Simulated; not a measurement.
# Li2ZrO3: spectral function in the small cell's zone, part 3 of 3

Aim: the bands of Li2ZrO3 unfolded onto the small cell's zone, to see what the superstructure does to them.

DFT, LDA, plane-wave PAW, default files, scalar-relativistic (the session's first sound run).

So far, gap on the k-mesh (eV): step 2 (unfolding onto the small cell) 3.49.

### Step 3. With spin–orbit coupling

This step: DFT, LDA, plane-wave PAW, default files, with spin-orbit coupling.

Spin–orbit coupling splits and shifts levels of heavy atoms, so the bands are solved again with spinors.

The input, input.yaml:

```yaml
crystal:
  lattice:
    - [2.70445, -4.51545, 0.0]
    - [2.70445, 4.51545, 0.0]
    - [-2.0718265634, 0.0, 5.0023256643]
  atoms:
    - { symbol: Zr, position: [0.0919, 0.9081, 0.75] }
    - { symbol: Zr, position: [0.9081, 0.0919, 0.25] }
    - { symbol: O, position: [0.8394, 0.6762, 0.9779] }
    - { symbol: O, position: [0.3238, 0.1606, 0.5221] }
    - { symbol: O, position: [0.1606, 0.3238, 0.0221] }
    - { symbol: O, position: [0.6762, 0.8394, 0.4779] }
    - { symbol: O, position: [0.5, 0.0, 0.0] }
    - { symbol: O, position: [0.0, 0.5, 0.5] }
    - { symbol: Li, position: [0.4195, 0.5805, 0.75] }
    - { symbol: Li, position: [0.5805, 0.4195, 0.25] }
    - { symbol: Li, position: [0.733, 0.267, 0.75] }
    - { symbol: Li, position: [0.267, 0.733, 0.25] }
kpoints:
  mp_grid: { grid: [6, 6, 6] }
scf:
  occupations: { method: fermi_dirac, width: 0.02 }
  n_extra_bands: 22
hamiltonian:
  xc: lda
  pseudopotentials: { kind: paw_fr }
output:
  forces: true
  stress: true
  eigenstates:
    kpoints:
      - [0.0, 0.0, 0.0]
      - [-0.08181392, 0.04098183, -0.04083225]
      - [-0.16362783, 0.08196367, -0.0816645]
      - [-0.24544175, 0.1229455, -0.12249675]
      - [-0.32725567, 0.16392733, -0.163329]
      - [-0.40906958, 0.20490917, -0.20416125]
      # [... 46 more points ...]
      - [0.104641, -0.42181, 0.33694233]
      - [0.061437, -0.465014, 0.42347767]
    e_range: [-7.0, 6.0]
    unfold: { supercell_matrix: [[-2, 1, 0], [1, 1, 0], [1, 0, -2]] }
magnetization:
  noncollinear: true
  spin_orbit: true
```

The run is started by

```
> dft run input.yaml --threads 4 --pin off --max-ram 10240MiB --backend cpu --events-out ev --progress --plain --runs-dir out
```

Numbers of over 12 decimals in the logs are rounded to 6 here.

The log of the run:

```text
[...]
non-collinear run that drives no moment, with spin-orbit: no starting moment large enough to seed its density (crystal.atoms[].spin), no starting occupations that ask for one, no magnetisation constraint and no magnetic field, so the semilocal B_xc is pinned to zero
Crystal: 12 atoms, lattice volume = 122.175 Å³
Basis set: ecut = 420 eV, 2375 PW (Γ)
Bands: 94, of which v1, the nominal top of the filled ones, is band 72 counted from 1 (71 counted from 0)
Symmetry: 4 space group operations + 4 with time reversal
[...]
k-points: 68 of 216
Projection manifold: j_resolved (fully-relativistic pseudo-atomic orbitals)
[...]
SCF iter   1: F=—  HF=-12313.755587 eV  |F-HF|=—  |Δ(HF+E_count)|=         —  Δρ=5.02e-2  dr2=2.44e0  dr2_m=0.00e0 (ungated)  ethr=3.10e-3  |M|=0.00e0 ∫|m|=0.00e0 μB  |m|>n=0.0e0 m-floor=0.0e0 τ_xc=0.0e0  β_m=0.30  ⟨swp⟩=5.8  Hψ=14382  notcnv=0  defer=258
[...]
spin=Noncollinear: Resta preconditioning applied to the charge; magnetization (m_x, m_y, m_z) channels mix plain (no charge-response kernel on spin).
SCF iter   2: F=—  HF=-12313.485131 eV  |F-HF|=—  |Δ(HF+E_count)|=   2.70e-1  Δρ=3.44e-2  dr2=1.15e0  dr2_m=0.00e0 (ungated)  ethr=3.10e-3  |M|=0.00e0 ∫|m|=0.00e0 μB  |m|>n=0.0e0 m-floor=0.0e0 τ_xc=0.0e0  β_m=0.62  ⟨swp⟩=2.0  Hψ=3946  notcnv=0  defer=1066
[...]
SCF iter   9: F=-12313.309083 eV  HF=-12313.309083 eV  |F-HF|=2.60e-9  |Δ(HF+E_count)|=   1.12e-8  Δρ=2.15e-6  dr2=8.18e-9  dr2_m=0.00e0 (ungated)  ethr=1.39e-10  |M|=0.00e0 ∫|m|=0.00e0 μB  |m|>n=0.0e0 m-floor=0.0e0 τ_xc=0.0e0  ⟨swp⟩=11.0  Hψ=14830  notcnv=0
SCF 1 converged in 9 iterations: F = -12313.309083 eV  dr2 = 8.18e-9
[...]
NSCF: frozen V_eff on 54 k-points
SCF converged after 9 iterations
Magnetization: |M| = 0.0000 μB,  M = (+0.0000, +0.0000, +0.0000) μB
Absolute magnetization: 0.0000 μB (∫|m|)
  site 0: m = (+0.0000, +0.0000, +0.0000) μB, |m| = 0.0000 μB  (R = 0.86 Å)
  site 1: m = (+0.0000, +0.0000, +0.0000) μB, |m| = 0.0000 μB  (R = 0.86 Å)
  site 2: m = (+0.0000, +0.0000, +0.0000) μB, |m| = 0.0000 μB  (R = 0.83 Å)
  site 3: m = (+0.0000, +0.0000, +0.0000) μB, |m| = 0.0000 μB  (R = 0.83 Å)
  site 4: m = (+0.0000, +0.0000, +0.0000) μB, |m| = 0.0000 μB  (R = 0.83 Å)
  site 5: m = (+0.0000, +0.0000, +0.0000) μB, |m| = 0.0000 μB  (R = 0.83 Å)
  site 6: m = (+0.0000, +0.0000, +0.0000) μB, |m| = 0.0000 μB  (R = 0.86 Å)
  site 7: m = (+0.0000, +0.0000, +0.0000) μB, |m| = 0.0000 μB  (R = 0.86 Å)
  site 8: m = (+0.0000, +0.0000, +0.0000) μB, |m| = 0.0000 μB  (R = 0.85 Å)
  site 9: m = (+0.0000, +0.0000, +0.0000) μB, |m| = 0.0000 μB  (R = 0.85 Å)
  site 10: m = (+0.0000, +0.0000, +0.0000) μB, |m| = 0.0000 μB  (R = 0.83 Å)
  site 11: m = (+0.0000, +0.0000, +0.0000) μB, |m| = 0.0000 μB  (R = 0.83 Å)
Free energy (F): -12313.309083 eV
[...]
Internal energy: -12313.309083 eV  (E = F + TS)
E sigma→0 (E₀):  -12313.309083 eV
Fermi energy:    8.333028 eV
[...]
--- Forces (eV/Å), atoms counted from 1 ---
  atom   1  Zr     0.00000000     0.55059051    -0.00000000
  atom   2  Zr    -0.00000000    -0.55059051     0.00000000
  atom   3  O      1.13795538     0.90273556     0.35880680
  atom   4  O     -1.13795538     0.90273556    -0.35880680
  atom   5  O     -1.13795538    -0.90273556    -0.35880680
  atom   6  O      1.13795538    -0.90273556     0.35880680
  atom   7  O      0.00000000     0.00000000    -0.00000000
  atom   8  O      0.00000000     0.00000000     0.00000000
  atom   9  Li     0.00000000    -0.23856299     0.00000000
  atom  10  Li     0.00000000     0.23856299     0.00000000
  atom  11  Li     0.00000000    -0.08699732     0.00000000
  atom  12  Li    -0.00000000     0.08699732     0.00000000
  max |Σ_I F_I| component: 2.36e-16 eV/Å
--- Stress (GPa, compression-positive) ---
      -11.331338      -0.000000       0.004438
       -0.000000     -10.071858      -0.000000
        0.004438      -0.000000      -9.562142
  P = ⅓ Tr σ = -10.3218 GPa (-103.218 kbar)
--- Band table (eV; the first three rows and the last of 68) ---
  k-point 0: bands = [... 68 lower, 6.4996, 6.4996, 6.5845, 6.5845, 11.2118, 11.2118, 11.2996, 11.2996, ... 18 higher]
  k-point 1: bands = [... 68 lower, 6.3716, 6.3716, 6.5188, 6.5188, 11.2675, 11.2675, 11.3639, 11.3639, ... 18 higher]
  k-point 2: bands = [... 68 lower, 6.3163, 6.3163, 6.4377, 6.4377, 11.3868, 11.3868, 11.4985, 11.4985, ... 18 higher]
  k-point 67: bands = [... 68 lower, 6.2458, 6.2458, 6.2458, 6.2458, 10.7232, 10.7232, 10.7232, 10.7232, ... 18 higher]
```

Elapsed: 67 s, on 4 threads of Intel Xeon Platinum 8488C (Sapphire Rapids), shared host; peak memory 1.8 GiB.

Numbers from this step:

```
free energy       : -12313.3091 eV
Fermi energy      : 8.333 eV
gap on the k-mesh : 3.482 eV
```

A(k,E), total over k along the path and E. Zero: valence-band maximum.

Ten even steps from '0' (0.02 eV⁻¹) to '9' (6.64 eV⁻¹), each cell a mean:
```
002000000000002000200000000000
030000000000000312100110000000
310100000011110032112112100000
001100000110011000010001110000
320000000211111222100000012100
111110012001111212110000110110
000012210000000000000000000012
000000000000000000000000000000
000000000000000000000000000000
000000000000000000000000000000
000000000000000000000000000000
000000000000000000000000000000
100000000000000011000000000000
974211000101123798532221000000
134443332111233312422213111123
011233432212213100221001311234
001111122222232000110111134321
000012233432220000021111145432
001112222222210000013111320112
000110000011100000001334100000
000000000000000000000010000000
000000000000000000000000000000
```
Columns: k along the path (Å⁻¹) from 0 to 6.50 (not evenly spaced); rows upwards: E (eV) from -4.95 to 7.45.

Peaks of A(k,E) at the labelled points: for each region the eleven nearest the zero at most, each over 6 % of that point's highest, and the highest may be left out; weight and spread sum the levels within three half widths or 0.3 eV, so near peaks share levels. Peaks of the spectral function, the first 40 of 60 rows:

| point | weight on | E (eV) | A (1/eV) | weight near the peak | rms spread of levels (eV) |
| --- | --- | --- | --- | --- | --- |
| Γ | total | -3.19 | 0.774 | 0.236 | 0.033 |
| Γ | total | -2.79 | 0.898 | 0.335 | 0.095 |
| Γ | total | -2.33 | 0.608 | 0.234 | 0.122 |
| Γ | total | -1.67 | 0.978 | 0.386 | 0.066 |
| Γ | total | -0.19 | 9.035 | 5.107 | 0.103 |
| Γ | total | -0.07 | 9.48 | 5.107 | 0.103 |
| Γ | total | 4.69 | 4.017 | 2.006 | 0.095 |
| Γ | total | 6.21 | 5.862 | 1.879 | 0.03 |
| X | total | -2.77 | 4.393 | 1.471 | 0.064 |
| X | total | -2.47 | 2.035 | 0.518 | 0.057 |
| X | total | -2.15 | 1.516 | 0.433 | 0.071 |
| X | total | -1.67 | 1.209 | 0.235 | 0 |
| X | total | -1.23 | 5.872 | 1.841 | 0.042 |
| X | total | -0.67 | 4.642 | 1.64 | 0.102 |
| X | total | 3.71 | 3.097 | 0.958 | 0 |
| X | total | 4.27 | 1.225 | 0.351 | 0 |
| X | total | 5.45 | 1.301 | 0.399 | 0 |
| U | total | -3.43 | 1.601 | 0.624 | 0.099 |
| U | total | -2.75 | 4.317 | 1.734 | 0.12 |
| U | total | -2.03 | 3.265 | 1.164 | 0.054 |
| U | total | -1.59 | 1.671 | 0.696 | 0.129 |
| U | total | -1.33 | 1.646 | 0.927 | 0.173 |
| U | total | -1.17 | 1.557 | 1.172 | 0.18 |
| U | total | -0.89 | 2.998 | 1.459 | 0.138 |
| U | total | -0.43 | 0.844 | 0.456 | 0.204 |
| U | total | 4.53 | 2.852 | 1.197 | 0.132 |
| U | total | 4.83 | 1.68 | 0.502 | 0.044 |
| U | total | 5.73 | 1.293 | 0.494 | 0.077 |
| K | total | -3.59 | 0.608 | 0.128 | 0 |
| K | total | -3.23 | 1.655 | 0.5 | 0.054 |
| K | total | -2.63 | 4.252 | 1.771 | 0.089 |
| K | total | -2.27 | 3.302 | 1.456 | 0.13 |
| K | total | -1.57 | 2.338 | 0.977 | 0.116 |
| K | total | -1.33 | 1.938 | 1.56 | 0.209 |
| K | total | -1.09 | 1.853 | 1.06 | 0.154 |
| K | total | -0.29 | 1.924 | 0.845 | 0.1 |
| K | total | 4.15 | 1.049 | 0.306 | 0 |
| K | total | 4.93 | 3.387 | 1.196 | 0.054 |
| K | total | 5.23 | 1.317 | 0.565 | 0.113 |
| L | total | -3.85 | 5.276 | 1.617 | 0 |

Edge weights, by row:

| state (among the solved points) | E (eV) | k1 | k2 | k3 | weight |
| --- | --- | --- | --- | --- | --- |
| valence top | 0 | 0 | 0 | 0 | 0.803 |
| valence top | 0 | 0.6667 | 0.3333 | 0.8333 | 0.074 |
| valence top | 0 | 0.3333 | 0.6667 | 0.1667 | 0.074 |
| valence top | 0 | 0.6667 | 0.3333 | 0.3333 | 0.019 |
| conduction bottom | 3.71 | 0.4912 | 6.00e-4 | 0.4906 | 0.479 |
| conduction bottom | 3.71 | 0.1578 | 0.3339 | 0.3239 | 0.2 |
| conduction bottom | 3.71 | 0.8245 | 0.6673 | 0.6573 | 0.196 |
| conduction bottom | 3.71 | 0.1578 | 0.3339 | 0.8239 | 0.055 |

Side by side:

```
              quantity  this run  base run  difference
gap on the k-mesh (eV)    3.4819    3.4864    -0.00449
```

At this level the gap is 3.48 eV on the k-mesh of the self-consistent run, which can miss the band edges. The largest force, 1.50 eV/Å, shows that the atoms would still move at this level, mesh and basis. At -10.3 GPa the cell is away from the equilibrium volume of this level: left free, it would shrink.

### Step 4. What came out

| Quantity | Value |
| --- | --- |
| least gap of the main run, on its meshes and path | 3.49 eV |
| valence top among the solved points | 0.00 eV, weight 0.80 at (0.00, 0.00, 0.00) of the small cell's zone |
| conduction bottom among the solved points | 3.71 eV, weight 0.48 at (0.49, 0.00, 0.49) of the small cell's zone |
| weight of the stored levels near the edges (6 eV each way at most) held by levels of under half a state | 76 %, in 21.8 levels a point |
| strongest listed peak within 13 eV of the zero, at 1486.7 eV | 3.2 eV binding, mostly Zr 4d |
| strongest listed peak within 13 eV of the zero, at 21.2 eV | 0.5 eV binding, mostly O 2p |
| Zr 4d centre of the filled part | -4.96 eV (2.4 states an atom) |

**Reading.** In Li2ZrO3, 8 % of the unfolded weight of the stored levels near the edges (6 eV each way at most) lies in levels of weight 0.8 or more, which follow one band of the small cell, and 76 % in levels under 0.5; close or degenerate levels can share a band's weight without a visible splitting, and the cell has a gap of 3.49 eV. At 21.2 eV the valence spectrum has its highest listed peaks within 10.8 eV at 0.5 eV (O 2p) and 3.1 eV (O 2p). At 1486.7 eV the valence spectrum has its highest listed peak within 13 eV at 3.2 eV (Zr 4d), and the deeper Zr 4p line at 25.2 eV is higher still (without the spin–orbit splitting that a measurement shows). The shell named is the one with most of the intensity, cross sections included, not always the one with most states there. With spin-orbit coupling on, the gap stays within 0.02 eV. Semilocal Kohn–Sham gaps are too small. The cell isn't relaxed at this level (forces up to 1.50 eV/Å). The small cell is a construct: the lattice that results if the sites told apart by the superstructure are taken as alike. No such crystal need exist. Point labels of the unfolded spectra are those of the small cell's ideal zone; band tables of other cells use their own zones, and a strained cell shifts the points a little. In an ordered cell, fractional weights come from the new period, which folds the small cell's bands onto each other and mixes them.

[Logs are printed without paths, hosts, clocks, repeated set-up lines and the standing remarks that a program may print on its own settings, such as how far it seeks lower states.]

[Hosts, paths, dates, database ids (printed as entryN), source tags and the programs' standing remarks are cut or masked in the printed files.]

[Maps of the electrostatic potential energy from the program leave out the sawtooth potential of an applied field or a dipole correction, so their vacuum need not be flat; work functions include it.]
